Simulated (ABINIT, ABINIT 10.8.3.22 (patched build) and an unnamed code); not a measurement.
# LiBr (Fm-3m): one GW calculation in two programs

Wanted: a cross-check of GW on LiBr (Fm-3m) between programs and kinds of potentials.

Calculated with ABINIT 10.8.3.22 (patched build) and the unnamed code; PBE and many-body steps on it, plane waves.

This is a report of a sequence of runs, with most program output left out.

## (1) Set-up

Symmetry: Fm-3m, No. 225, cubic system. Conventional cell: a = 5.501 Å, b = 5.501 Å, c = 5.501 Å, α = 90.00°, β = 90.00°, γ = 90.00°. Nearest to Li lie 6 Br at 2.75 Å. Nearest to Br lie 6 Li at 2.75 Å. Farther neighbours and most contacts between anions are not listed.

The cell and positions come from the Crystallography Open Database and are kept as given unless a step says otherwise.

## (2) Empty states on the mesh, 4×4×4 mesh, 141 bands

This step: ABINIT 10.8.3.22 (patched build); DFT, PBE, plane waves, norm-conserving pseudopotentials.

The sums over transitions need many empty states on a uniform mesh; this step solves for them.

run.abi reads:

```
acell 3*1.0 Angstrom
rprim 
  0.000000000000 2.750650000000 2.750650000000
  2.750650000000 0.000000000000 2.750650000000
  2.750650000000 2.750650000000 0.000000000000
ntypat 2
znucl 3 35
natom 2
typat 1 2
xred 
  0.000000000000 0.000000000000 0.000000000000
  0.500000000000 0.500000000000 0.500000000000
pp_dirpath "pseudos"
pseudos "Li.upf, Br.upf"
ecut 33
ngkpt 4 4 4
nshiftk 1
shiftk 0 0 0
kptopt 1
chksymbreak 0
iscf -2
irdden 1
istwfk *1
nband 141
nbdbuf 12
tolwfr 1e-09
nstep 60
prtvol 0
indata_prefix "in"
outdata_prefix "out"
tmpdata_prefix "tmp"
```

Run with:

```console
$ abinit run.abi > log
```

This step gave:

```yaml
gap: 4.938 eV
k_of_the_valence_top: 0, 0, 0
k_of_the_conduction_bottom: 0, 0, 0
least_direct_gap: 4.938 eV
k_points_computed: 8
lowest_point_of_the_top_converged_band_above_the_valence_top: 112.4290 eV
```

On this mesh the gap is 4.938 eV.

The density comes from a self-consistent run that is not shown.

## (3) Screening, 4×4×4 mesh, 55 bands, screening to 141.5 eV

The RPA dielectric matrix is built and inverted for each q.

This step: RPA screening on PBE, plane waves, norm-conserving pseudopotentials.

run.abi: that of step 2 with these lines changed.

```diff
@@ -20,10 +20,11 @@
 chksymbreak 0
-iscf -2
-irdden 1
 istwfk *1
-nband 141
-nbdbuf 12
-tolwfr 1e-09
-nstep 60
-prtvol 0
+occopt 1
+irdwfk 1
+optdriver 3
+nband 55
+ecuteps 5.2
+inclvkb 2
+awtr 1
+symchi 1
 indata_prefix "in"
```

Run with:

```console
$ abinit run.abi > log
```

This step gave:

```
ε∞ with local fields, on this mesh, along the program's q direction : 3.320
the same without local fields                                       : 3.931
plasma frequency                                                    : 18.20 eV
plane waves in the screening matrix                                 : 169
```

Local fields lower ε∞ by 16 %. On a Γ-centred mesh this coarse the value itself is usually too large, while a short band sum pulls it down.

## (4) ABINIT, norm-conserving, Godby-Needs plasmon pole

The self-energy is evaluated for the states that the input lists, and the levels follow from it, in one-shot runs by the linearised quasiparticle equation.

This step: G0W0 on PBE, plane waves, norm-conserving pseudopotentials.

run.abi: that of step 3 with these lines changed.

```diff
@@ -23,8 +23,15 @@
 irdwfk 1
-optdriver 3
+optdriver 4
 nband 55
+gwcalctyp 0
+ecutsigx 33
+symsigma 1
+nkptgw 1
+kptgw 
+  0.0000000000 0.0000000000 0.0000000000
+bdgw 
+  3 9
 ecuteps 5.2
-inclvkb 2
-awtr 1
-symchi 1
+irdscr 1
+ppmodel 1
 indata_prefix "in"
```

Run with:

```console
$ abinit run.abi > log
```

This step gave:

- G0W0 gap on the points computed: 6.946 eV
- starting gap on the mesh: 4.938 eV
- k of the valence top: 0, 0, 0
- k of the conduction bottom: 0, 0, 0
- Z at the valence top: 0.808
- Z at the conduction bottom: 0.841
- least direct G0W0 gap on the computed points: 6.946 eV

The gap on the mesh goes from 4.94 eV to 6.95 eV, a correction of +2.01 eV.

## (5) Screening, 4×4×4 mesh, 55 bands, screening to 141.5 eV

This step: RPA screening on PBE, plane waves, norm-conserving pseudopotentials.

run.abi: that of step 4 with these lines changed.

```diff
@@ -23,15 +23,14 @@
 irdwfk 1
-optdriver 4
+optdriver 3
 nband 55
-gwcalctyp 0
-ecutsigx 33
-symsigma 1
-nkptgw 1
-kptgw 
-  0.0000000000 0.0000000000 0.0000000000
-bdgw 
-  3 9
 ecuteps 5.2
-irdscr 1
-ppmodel 1
+inclvkb 2
+awtr 1
+symchi 1
+gwcalctyp 2
+nfreqre 16
+freqremax 40 eV
+nfreqim 8
+spmeth 1
+nomegasf 120
 indata_prefix "in"
```

Run with:

```console
$ abinit run.abi > log
```

This step gave:

* ε∞ with local fields, on this mesh, along the program's q direction: 3.329
* the same without local fields: 3.943
* plasma frequency: 18.20 eV
* plane waves in the screening matrix: 169

## (6) ABINIT, norm-conserving, contour deformation

This step: G0W0 on PBE, plane waves, norm-conserving pseudopotentials.

run.abi: that of step 5 with these lines changed.

```diff
@@ -23,14 +23,14 @@
 irdwfk 1
-optdriver 3
+optdriver 4
 nband 55
+gwcalctyp 2
+ecutsigx 33
+symsigma 1
+nkptgw 1
+kptgw 
+  0.0000000000 0.0000000000 0.0000000000
+bdgw 
+  3 9
 ecuteps 5.2
-inclvkb 2
-awtr 1
-symchi 1
-gwcalctyp 2
-nfreqre 16
-freqremax 40 eV
-nfreqim 8
-spmeth 1
-nomegasf 120
+irdscr 1
 indata_prefix "in"
```

Run with:

```console
$ abinit run.abi > log
```

Numbers from this step:

```
G0W0 gap on the points computed              : 6.93 eV
starting gap on the mesh                     : 4.938 eV
k of the valence top                         : 0, 0, 0
k of the conduction bottom                   : 0, 0, 0
Z at the valence top                         : 0.798
Z at the conduction bottom                   : 0.836
least direct G0W0 gap on the computed points : 6.93 eV
```

Against G0W0 in ABINIT (4×4×4 mesh, 55 bands, screening to 141.5 eV, Godby-Needs plasmon pole), the gap moves by −0.016 eV.

## (7) the unnamed code, norm-conserving, Godby-Needs plasmon pole

This step: unnamed code; G0W0 on PBE, plane waves, norm-conserving pseudopotentials.

Now the one-shot GW correction: screening in the RPA, then the self-energy of the levels asked for.

input.yaml reads:

```yaml
crystal:
  lattice:
    - [0.0, 2.75065, 2.75065]
    - [2.75065, 0.0, 2.75065]
    - [2.75065, 2.75065, 0.0]
  atoms:
    - { symbol: Li, position: [0.0, 0.0, 0.0] }
    - { symbol: Br, position: [0.5, 0.5, 0.5] }
kpoints:
  mp_grid: { grid: [4, 4, 4] }
hamiltonian:
  xc: pbe
  pseudopotentials: { kind: nc, accuracy: standard }
scf:
  occupations: { method: fixed }
gw:
  n_empty_bands: 50
  ecut_chi: 141.5
  qp_bands: [v2, c2]
  qp_kpoints: [[0.0, 0.0, 0.0]]
  screening: { model: godby_needs }
  pair_densities: pseudo
  plasmon_pole_fit_frequency: 18.2008
basis:
  ecutwfc: 897.98
```

Run with:

```console
$ dft run input.yaml --threads 1 --pin off --max-ram 1382MiB --backend cpu --events-out ev --progress --plain --runs-dir out
```

It took 6.5 s on 1 thread; peak memory 0.32 GiB.

Numbers from this step:

| Property | Result |
| --- | --- |
| G0W0 gap on the points computed | 6.946 eV |
| starting gap on the mesh | 4.935 eV |
| Z at the valence top | 0.8066 |
| Z at the conduction bottom | 0.8391 |
| k of the valence top | 0, 0, 0 |
| k of the conduction bottom | 0, 0, 0 |
| gap by the linearised equation | 6.961 eV |

Against G0W0 in ABINIT (4×4×4 mesh, 55 bands, screening to 141.5 eV, Godby-Needs plasmon pole), the gap moves by +0.0005 eV.

## (8) the unnamed code, PAW, contour deformation

This step: G0W0 on PBE, plane waves, PAW.

input.yaml, the sections that differ from step 7:

```yaml
hamiltonian:
  xc: pbe
gw:
  n_empty_bands: 50
  ecut_chi: 141.5
  qp_bands: [v2, c2]
  qp_kpoints: [[0.0, 0.0, 0.0]]
  screening: { model: contour_deformation }
# crystal, kpoints, scf: as in step 7
# basis: removed
```

Wall time 3.5 s (1 thread); peak memory 0.26 GiB.

This step gave:

```
G0W0 gap on the points computed : 6.975 eV
starting gap on the mesh        : 4.934 eV
Z at the valence top            : 0.7999
Z at the conduction bottom      : 0.8358
k of the valence top            : 0, 0, 0
k of the conduction bottom      : 0, 0, 0
gap by the linearised equation  : 6.998 eV
```

Against G0W0 in ABINIT (4×4×4 mesh, 55 bands, screening to 141.5 eV, contour deformation), the gap moves by +0.045 eV.

## (9) the unnamed code, norm-conserving, contour deformation

This step: G0W0 on PBE, plane waves, norm-conserving pseudopotentials.

input.yaml: that of step 8 with these lines changed.

```diff
@@ -12,2 +12,3 @@
   xc: pbe
+  pseudopotentials: { kind: nc, accuracy: standard }
 scf:
@@ -20 +21,4 @@
   screening: { model: contour_deformation }
+  pair_densities: pseudo
+basis:
+  ecutwfc: 897.98
```

Wall time 6.8 s (1 thread); peak memory 0.27 GiB.

This step gave:

```
G0W0 gap on the points computed : 6.949 eV
starting gap on the mesh        : 4.935 eV
k of the valence top            : 0, 0, 0
k of the conduction bottom      : 0, 0, 0
gap by the linearised equation  : 6.971 eV
```

Against G0W0 in ABINIT (4×4×4 mesh, 55 bands, screening to 141.5 eV, contour deformation), the gap moves by +0.019 eV.

## (10) Side by side

Times are wall times on the hardware named with each run, good to a factor of about two.

```csv
run,mesh,bands,screening cutoff (eV),DFT gap (eV),gap on the mesh (eV),direct (eV),ε∞ used,time
"ABINIT, norm-conserving, Godby-Needs plasmon pole",4×4×4,55,141.5,4.938,6.946,6.946,3.32,-
"ABINIT, norm-conserving, contour deformation",4×4×4,55,141.5,4.938,6.930,6.930,3.33,-
"unnamed code, norm-conserving, Godby-Needs plasmon pole",4×4×4,55,141.5,4.935,6.946,-,3.32,6.5 s
"unnamed code, PAW, contour deformation",4×4×4,55,141.5,4.934,6.975,-,3.32,3.5 s
"unnamed code, norm-conserving, contour deformation",4×4×4,55,141.5,4.935,6.949,-,3.32,6.8 s
```

## (11) Summary of results

| Property | Result |
| --- | --- |
| ABINIT, norm-conserving, Godby-Needs plasmon pole | 6.946 eV |
| ABINIT, norm-conserving, contour deformation | 6.930 eV |
| unnamed code, norm-conserving, Godby-Needs plasmon pole | 6.946 eV |
| unnamed code, PAW, contour deformation | 6.975 eV |
| unnamed code, norm-conserving, contour deformation | 6.949 eV |
| known limits | not at the basis limit; no spin-orbit coupling; coarse k mesh |

What this shows: unnamed code, norm-conserving, Godby-Needs plasmon pole lies +0.0005 eV from ABINIT, norm-conserving, Godby-Needs plasmon pole; the starts differ by −0.003 eV and the shifts by +0.004 eV. The unnamed code solves the quasiparticle equation for its root while ABINIT linearises it; linearised, the unnamed code gives 6.962 eV, +0.016 eV from ABINIT. The unnamed code, PAW, contour deformation lies +0.045 eV from ABINIT, norm-conserving, contour deformation; the starts differ by −0.004 eV and the shifts by +0.049 eV. The unnamed code solves the quasiparticle equation for its root while ABINIT linearises it; linearised, the unnamed code gives 6.998 eV, +0.068 eV from ABINIT. The unnamed code, norm-conserving, contour deformation lies +0.019 eV from ABINIT, norm-conserving, contour deformation; the starts differ by −0.003 eV and the shifts by +0.022 eV. The unnamed code solves the quasiparticle equation for its root while ABINIT linearises it; linearised, the unnamed code gives 6.971 eV, +0.041 eV from ABINIT. Rows with PAW differ in potentials and in the treatment of core-valence exchange; only pairs with norm-conserving files and the same frequency model test the programs themselves. The unnamed code builds its density on the GW mesh itself and its time holds the whole chain; ABINIT read a density from a denser mesh. Bands and cutoff are finite, so the gap is not at the basis limit. The miss can reach some tenths of an eV and take either sign; the mesh is an error of its own. In the G0W0 runs levels were corrected at 1 k point alone, so a gap called «on the mesh» is the least over those, and an edge elsewhere would be missed. The 4×4×4 mesh is coarse for this cell (its supercell is 16 Å along the shortest edge). The RPA ε∞ on it, from the PBE start, is 3.32; such meshes misread the long-range screening, most where the gap is narrow. The many-body steps are scalar-relativistic: spin-orbit coupling is not in them.

[Paths, hosts, dates, memory and timing lines, banners, echoed tables and standing remarks are left out of the program output.]

[Logs are printed without paths, hosts, clocks, repeated set-up lines and the standing remarks that a program may print on its own settings, such as how far it seeks lower states.]

[Runs of the session that timed out or met a known fault of the program may be left out.]

[Hosts, paths, dates, database ids (printed as entryN), source tags and the programs' standing remarks are cut or masked in the printed files.]

[G0W0 gaps are taken among the corrected bands and points alone; a level outside them can change the order at an edge.]

[Where the unnamed code stands beside ABINIT at settings called matched, ABINIT's density can come from a denser mesh and the files from another edition; pairs whose starting gaps differed by over 0.03 eV were left out, so agreement reads better than it is.]
